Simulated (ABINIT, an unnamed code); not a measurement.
# A GW chain in ABINIT: HgS (Cinnabar), part 3 of 3

Aim: the G0W0 gap of HgS (Cinnabar) on PBE, step by step.

ABINIT 10.8.3; PBE and many-body steps on it, plane waves. Known limits of the many-body steps: not at the basis limit; no spin-orbit coupling; coarse k mesh.

So far. Step 3 (Bands along the symmetry lines): The gap is 1.407 eV, −0.034 eV from the run before at this level. Step 4 (Empty states on the mesh, 3×3×2 mesh, 506 bands): On this mesh the gap is 1.441 eV.

**5. Screening, 3×3×2 mesh, 460 bands, screening to 217.7 eV**

The RPA dielectric matrix is built and inverted for each q.

This step: RPA screening on PBE, plane waves, norm-conserving pseudopotentials.

File run.abi:

```
acell 3*1.0 Angstrom
rprim 
  4.145000000008 -0.000000000002 0.000000000000
  -2.072500000002 3.589675298694 0.000000000000
  0.000000000000 0.000000000000 9.496000000000
ntypat 2
znucl 80 16
natom 6
typat 1 1 1 2 2 2
xred 
  0.719800000000 0.000000000000 0.666666666667
  0.000000000000 0.719800000000 0.333333333333
  0.280200000000 0.280200000000 0.000000000000
  0.488900000000 0.000000000000 0.166666666667
  0.000000000000 0.488900000000 0.833333333333
  0.511100000000 0.511100000000 0.500000000000
pp_dirpath "pseudos"
pseudos "Hg.upf, S.upf"
ecut 29
ngkpt 3 3 2
nshiftk 1
shiftk 0 0 0
kptopt 1
chksymbreak 0
istwfk *1
occopt 1
irdwfk 1
optdriver 3
nband 460
ecuteps 8
inclvkb 2
awtr 1
symchi 1
indata_prefix "in"
outdata_prefix "out"
tmpdata_prefix "tmp"
```

Started as:

```console
$ OMP_NUM_THREADS=1 mpirun -n 8 abinit run.abi > log
```

Numbers of over 12 decimals in the logs are rounded to 6 here.

Log:

```text
.Version 10.8.3 of ABINIT. v10.8.2 released Aug 2026.

 Symmetries : space group P3_2 2 1 (#154); Bravais hP (primitive hexag.)
[... echo of the input left out ...]
== DATASET  1 ==================================================================
-   mpi_nproc: 8, omp_nthreads: 1 (-1 if OMP is not activated)

--- !DatasetInfo
iteration_state: {dtset: 1, }
dimensions: {natom: 6, nkpt: 6, mband: 460, nsppol: 1, nspinor: 1, nspden: 1, mpw: 7195, }
cutoff_energies: {ecut:  29.0, pawecutdg:  -1.0, }
electrons: {nelect:   7.80000000E+01, charge:   0.00000000E+00, occopt:   1.00000000E+00, tsmear:   1.00000000E-02, }

 SCREENING: Calculation of the susceptibility and dielectric matrices

 Based on a program developped by R.W. Godby, V. Olevano, G. Onida, and L. Reining.
 Incorporated in ABINIT by V. Olevano, G.-M. Rignanese, and M. Torrent.
.Using double precision arithmetic ; gwpc =  8

[... cell and pseudopotentials left out ...]
--------------------------------------------------------------------------------

 ==== K-mesh for the wavefunctions ====
 Number of points in the irreducible wedge :     6
[... list of points left out ...]
 Together with  6 symmetry operations and time-reversal symmetry
 yields    18 points in the full Brillouin Zone.

 ==== Q-mesh for the screening function ====
 Number of points in the irreducible wedge :     6
[... list of points left out ...]
 Together with  6 symmetry operations and time-reversal symmetry
 yields    18 points in the full Brillouin Zone.

 setmesh: FFT mesh size selected  =    25x   25x   72
          total number of points  =        45000

 vcoul_init : cutoff-mode = AUXILIARY_FUNCTION
 q-points for optical limit:   1
     1)      0.000010    0.000020    0.000030

- screening: taking advantage of time-reversal symmetry
- Maximum band index for partially occupied states nbvw = 39
- Remaining bands to be divided among processors   nbcw = 421
- Number of bands treated by each node ~52

 Number of electrons calculated from density =   78.0000; Expected =   78.0000
 average of density, n =  0.081805
 r_s =    1.4290
 omega_plasma =   27.5895 [eV]

 calculating chi0 at frequencies [eV] :
  1    0.000000E+00    0.000000E+00
  2    0.000000E+00    2.758954E+01

--------------------------------------------------------------------------------
  q-point number  1        q = ( 0.000000, 0.000000, 0.000000) [r.l.u.]
--------------------------------------------------------------------------------
[... chi0 elements left out ...]
 For q-point:  0.000010 0.000020 0.000030
  dielectric constant =   8.5166
  dielectric constant without local fields =   9.9114

  Average fulfillment of the sum rule on Im[epsilon] for q-point    1 :     87.84  [%]
[... wings left out ...]
  q-point number  2        q = ( 0.333333, 0.000000, 0.000000) [r.l.u.]
--------------------------------------------------------------------------------
[... chi0 elements left out ...]
  Average fulfillment of the sum rule on Im[epsilon] for q-point    2 :     88.65  [%]

 [... 4 further q-points ...]
```

This step gave:

| Property | Result |
| --- | --- |
| ε∞ with local fields, on this mesh, along the program's q direction | 8.517 |
| the same without local fields | 9.911 |
| plasma frequency | 27.59 eV |
| plane waves in the screening matrix | 1031 |

Local fields lower ε∞ by 14 %. On a Γ-centred mesh this coarse the value itself is usually too large, while a short band sum pulls it down.

**6. Self-energy, 3×3×2 mesh, 460 bands, screening to 217.7 eV**

The self-energy is evaluated for the states that the input lists, and the levels follow from it, in one-shot runs by the linearised quasiparticle equation.

This step: G0W0 on PBE, plane waves, norm-conserving pseudopotentials.

Changes to run.abi since step 5:

```diff
@@ -27,8 +27,15 @@
 irdwfk 1
-optdriver 3
+optdriver 4
 nband 460
+gwcalctyp 0
+ecutsigx 29
+symsigma 1
+nkptgw 1
+kptgw 
+  0.0000000000 0.0000000000 0.0000000000
+bdgw 
+  38 42
 ecuteps 8
-inclvkb 2
-awtr 1
-symchi 1
+irdscr 1
+ppmodel 1
 indata_prefix "in"
```

Log:

```text
.Version 10.8.3 of ABINIT. v10.8.2 released Aug 2026.

 Symmetries : space group P3_2 2 1 (#154); Bravais hP (primitive hexag.)
[... echo of the input left out ...]
== DATASET  1 ==================================================================
-   mpi_nproc: 8, omp_nthreads: 1 (-1 if OMP is not activated)

--- !DatasetInfo
iteration_state: {dtset: 1, }
dimensions: {natom: 6, nkpt: 6, mband: 460, nsppol: 1, nspinor: 1, nspden: 1, mpw: 7195, }
cutoff_energies: {ecut:  29.0, pawecutdg:  -1.0, }
electrons: {nelect:   7.80000000E+01, charge:   0.00000000E+00, occopt:   1.00000000E+00, tsmear:   1.00000000E-02, }

 SIGMA: Calculation of the GW corrections

 Based on a program developped by R.W. Godby, V. Olevano, G. Onida, and L. Reining.
 Incorporated in ABINIT by V. Olevano, G.-M. Rignanese, and M. Torrent.
.Using double precision arithmetic ; gwpc =  8

[... cell and pseudopotentials left out ...]
--------------------------------------------------------------------------------

 ==== K-mesh for the wavefunctions ====
 Number of points in the irreducible wedge :     6
[... list of points left out ...]
 Together with  6 symmetry operations and time-reversal symmetry
 yields    18 points in the full Brillouin Zone.

 ==== Q-mesh for screening function ====
 Number of points in the irreducible wedge :     6
[... list of points left out ...]
 Together with  6 symmetry operations and time-reversal symmetry
 yields    18 points in the full Brillouin Zone.

 vcoul_init : cutoff-mode = AUXILIARY_FUNCTION
 q-points for optical limit:   1
     1)      0.000010    0.000020    0.000030
 setmesh: FFT mesh size selected  =    36x   36x   90
          total number of points  =       116640

 Number of electrons calculated from density =   78.0000; Expected =   78.0000
 average of density, n =  0.081805
 r_s =    1.4290
 omega_plasma =   27.5895 [eV]

 === KS Band Gaps ===
  >>>> For spin  1
   Minimum direct gap =   1.4408 [eV], located at k-point      :   0.0000  0.0000  0.0000
   Fundamental gap    =   1.4408 [eV], Top of valence bands at :   0.0000  0.0000  0.0000
                                       Bottom of conduction at :   0.0000  0.0000  0.0000
 SIGMA fundamental parameters:
 PLASMON POLE MODEL  1
 number of plane-waves for SigmaX                 7195
 number of plane-waves for SigmaC and W           1031
 number of plane-waves for wavefunctions          7195
 number of bands                                   460
 number of independent spin polarizations            1
 number of spinorial components                      1
 number of k-points in IBZ                           6
 number of q-points in IBZ                           6
 number of symmetry operations                       6
 number of k-points in BZ                           18
 number of q-points in BZ                           18
 number of frequencies for dSigma/dE                 9
 frequency step for dSigma/dE [eV]                0.25
 number of omega for Sigma on real axis              0
 max omega for Sigma on real axis  [eV]           0.00
 zcut for avoiding poles [eV]                     0.10

 EPSILON^-1 parameters (SCR file):
 dimension of the eps^-1 matrix on file           1031
 dimension of the eps^-1 matrix used              1031
 number of plane-waves for wavefunctions          7195
 number of bands                                   460
 number of q-points in IBZ                           6
 number of frequencies                               2
 number of real frequencies                          1
 number of imag frequencies                          1

 matrix elements of self-energy operator (all in [eV])

 Perturbative Calculation

--- !SelfEnergy_ee
iteration_state: {dtset: 1, }
kpoint     : [   0.000,    0.000,    0.000, ]
spin       : 1
KS_gap     :    1.441
QP_gap     :    2.317
Delta_QP_KS:    0.876
data: !SigmaeeData |
     Band     E0 <VxcDFT>   SigX SigC(E0)      Z dSigC/dE  Sig(E)    E-E0       E
       38   5.528 -14.925 -17.528   1.889   0.787  -0.270 -15.487  -0.561   4.967
       39   5.528 -14.925 -17.528   1.889   0.787  -0.270 -15.487  -0.561   4.967
       40   6.969 -14.971 -11.802  -2.778   0.804  -0.245 -14.656   0.315   7.284
       41   8.914 -11.785  -7.668  -3.804   0.817  -0.224 -11.529   0.256   9.169
       42   8.914 -11.785  -7.668  -3.804   0.817  -0.224 -11.529   0.256   9.169

== END DATASET(S) ==============================================================
================================================================================

 -outvars: echo values of variables after computation  --------
           etotal      0.0000000000E+00
            nband         460
             nkpt           6
          spgroup         154
 [... the other variables as echoed above ...]

 Calculation completed.
```

This step gave:

* G0W0 gap on the points computed: 2.317 eV
* starting gap on the mesh: 1.441 eV
* k of the valence top: 0, 0, 0
* k of the conduction bottom: 0, 0, 0
* Z at the valence top: 0.787
* Z at the conduction bottom: 0.804
* least direct G0W0 gap on the computed points: 2.317 eV

The gap on the mesh goes from 1.44 eV to 2.32 eV, a correction of +0.88 eV.

Limits: finite bands, cutoff and mesh; no spin-orbit coupling; coarse k mesh. v1 is the top filled band, c1 the lowest empty one. The levels before and after the correction (eV, zero at the valence-band top of each column):

```csv
,conduction bottom,valence top
Kohn-Sham,1.44,0.00
G0W0,2.32,0.00
```

```csv
,level,energy (eV)
Kohn-Sham,Γ v2-v1,0.000
Kohn-Sham,Γ c1,1.441
Kohn-Sham,Γ c2-c3,3.386
G0W0,Γ v2-v1,0.000
G0W0,Γ c1,2.317
G0W0,Γ c2-c3,4.202
```

**8. Outcome**

| Item | Value |
| --- | --- |
| PBE gap | 1.41 eV, indirect (only 34 meV under the direct gap) |
| G0W0 gap on the mesh | 2.32 eV |
| G0W0 gap over the zone (rigid shift) | 2.28 eV |
| GW settings | 3×3×2 mesh, 460 bands, screening to 217.7 eV, Godby-Needs plasmon pole |
| known limits | not at the basis limit; no spin-orbit coupling; coarse k mesh |

In words: G0W0 moves the gap on the mesh from 1.44 eV to 2.32 eV (+0.88 eV), with Z of 0.79 and 0.80 at the edges. The mesh misses the band edges by 0.03 eV in all; a rigid shift gives 2.28 eV for the zone. Local fields lower the RPA ε∞ on this mesh from 9.91 to 8.52; a Γ-centred mesh this coarse tends to raise both, most where the direct gap is narrow, while a short band sum lowers them. Only 1 of the mesh's irreducible points was corrected, so a valley elsewhere could overtake. The dearest step here is «screening». Bands and cutoff are finite, so the gap is not at the basis limit. The miss can reach some tenths of an eV and take either sign; the mesh is an error of its own. In the G0W0 run levels were corrected at 1 k point alone, so a gap called «on the mesh» is the least over those, and an edge elsewhere would be missed. The 3×3×2 mesh is coarse for this cell, which bears on the long-range parts of exchange and screening. The many-body steps are scalar-relativistic: spin-orbit coupling is not in them.

[Paths, hosts, dates, memory and timing lines, banners, echoed tables and standing remarks are left out of the program output.]

[Logs are printed without paths, hosts, clocks, repeated set-up lines and the standing remarks that a program may print on its own settings, such as how far it seeks lower states.]

[Runs of the session that timed out or met a known fault of the program may be left out.]

[Hosts, paths, dates, database ids (printed as entryN), source tags and the programs' standing remarks are cut or masked in the printed files.]

[G0W0 gaps are taken among the corrected bands and points alone; a level outside them can change the order at an edge.]

[Where the unnamed code stands beside ABINIT at settings called matched, ABINIT's density can come from a denser mesh and the files from another edition; pairs whose starting gaps differed by over 0.03 eV were left out, so agreement reads better than it is.]
